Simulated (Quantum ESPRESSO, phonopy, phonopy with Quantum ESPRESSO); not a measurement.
Entries from a set of simulations; values are calculated unless marked as measured.

```cif
data_caf2
_symmetry_space_group_name_H-M 'Fm-3m'
_symmetry_Int_Tables_number 225
_cell_length_a 5.3261
_cell_length_b 5.3261
_cell_length_c 5.3261
_cell_angle_alpha 90.000
_cell_angle_beta 90.000
_cell_angle_gamma 90.000
_cell_volume 151.08
loop_
_atom_site_label
_atom_site_type_symbol
_atom_site_symmetry_multiplicity
_atom_site_Wyckoff_symbol
_atom_site_fract_x
_atom_site_fract_y
_atom_site_fract_z
_atom_site_occupancy
Ca1 Ca 4 a 0.00000 0.00000 0.00000 1
F1 F 8 c 0.25000 0.75000 0.75000 1
_calc_subject 'Grüneisen parameters and expansion of CaF2 (Fm-3m)'
_calc_method 'DFT LDA, scalar-relativistic, plane waves, GBRV ultrasoft pseudopotentials'
_calc_program 'Quantum ESPRESSO 7.5, phonopy with Quantum ESPRESSO 4.10.0 / 7.5 and phonopy 4.10.0'
_calc_settings_of_one_run 'cutoff 45 Ry, 6×6×6 k-mesh, fixed occupations, 2×2×2 supercell, supercell k mesh 3×3×3, displacement 0.02 Å'
_calc_volume_expansion_coefficient_at_300_k '56.24 1e-6/K'
_calc_isothermal_bulk_modulus_at_300_k '90.76 GPa'
_calc_c_p_at_300_k '22.43 J/mol-atom/K'
_calc_grueneisen_parameter_at_300_k '1.816'
_calc_mean_mode_grueneisen_parameter_at_300_k '1.73'
```

Measured cost of this study's runs, whether or not they are used above (LDA, CaF2, cutoff 45 Ry), on shared hosts:

| program | run | atoms | k-mesh | supercell | hardware | runs | wall time |
| --- | --- | --- | --- | --- | --- | --- | --- |
| Quantum ESPRESSO's pw.x | SCF | 3 | 6×6×6 | – | 8 MPI ranks of Arm Neoverse V1 | 1 | 1.6 s |
| Quantum ESPRESSO's pw.x | cell relaxation | 3 | 8×8×8 | – | 8 MPI ranks of Arm Neoverse V1 | 1 | 9.4 s |
| Quantum ESPRESSO's pw.x | SCF | 3 | 8×8×8 | – | 8 MPI ranks of Arm Neoverse V1 | 6 | 2.4 to 2.6 s each |
| Quantum ESPRESSO's ph.x | phonons by linear response | 3 | 8×8×8 | – | 8 MPI ranks of Arm Neoverse V1 | 6 | 38 to 40 s each |
| Quantum ESPRESSO's pw.x | SCF | 24 in the unit cell | 3×3×3 | 2×2×2 | 4 MPI ranks of Arm Neoverse V1 | 7 | 92 s to 2.4 min each |

Each time is that of one step. Some steps read the files of earlier runs, which need not all be listed here.

[Logs are printed without paths, hosts, clocks, repeated set-up lines and the standing remarks that a program may print on its own settings, such as how far it seeks lower states.]

[Hosts, paths, dates, database ids (printed as entryN), source tags and the programs' standing remarks are cut or masked in the printed files.]

[A step with changed settings may run another functional than the one named; its input shows which.]
